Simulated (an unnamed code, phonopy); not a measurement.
Entries from a set of simulations; values are calculated unless marked as measured.

```xyz
2
Lattice="0.000 2.213 2.213 2.213 0.000 2.213 2.213 2.213 0.000" Properties=species:S:1:pos:R:3 pbc="T T T" subject="NbC (Niobocarbide, Fm-3m): a volume series of phonon spectra" method="DFT LDA, scalar-relativistic, plane waves, PAW; PAW set soft_1" program="unnamed code and phonopy 4.10.0" settings_of_one_run="cutoff 420 eV, 16×16×16 k-mesh, Methfessel-Paxton occupations, smearing width 0.2 eV, search for lower states off, 4×4×4 q-mesh, PAW set soft 1" cost="15 runs, 14 min in all on 8 threads of Arm Neoverse V1, shared host (the runs of this entry)" notes="The fit leaves out the electrons’ free energy, which adds to C_P and to the expansion of a metal at high temperature." volume_expansion_coefficient_at_300_k="17.04 1e-6/K" isothermal_bulk_modulus_at_300_k="319.9 GPa" c_p_at_300_k="18.52 J/mol-atom/K" grueneisen_parameter_at_300_k="1.958" mean_mode_grueneisen_parameter_at_300_k="1.92"
Nb    0.000    0.000    0.000
C     2.213    2.213    2.213
```

[Logs are printed without paths, hosts, clocks, repeated set-up lines and the standing remarks that a program may print on its own settings, such as how far it seeks lower states.]

[Hosts, paths, dates, database ids (printed as entryN), source tags and the programs' standing remarks are cut or masked in the printed files.]

[A step with changed settings may run another functional than the one named; its input shows which.]
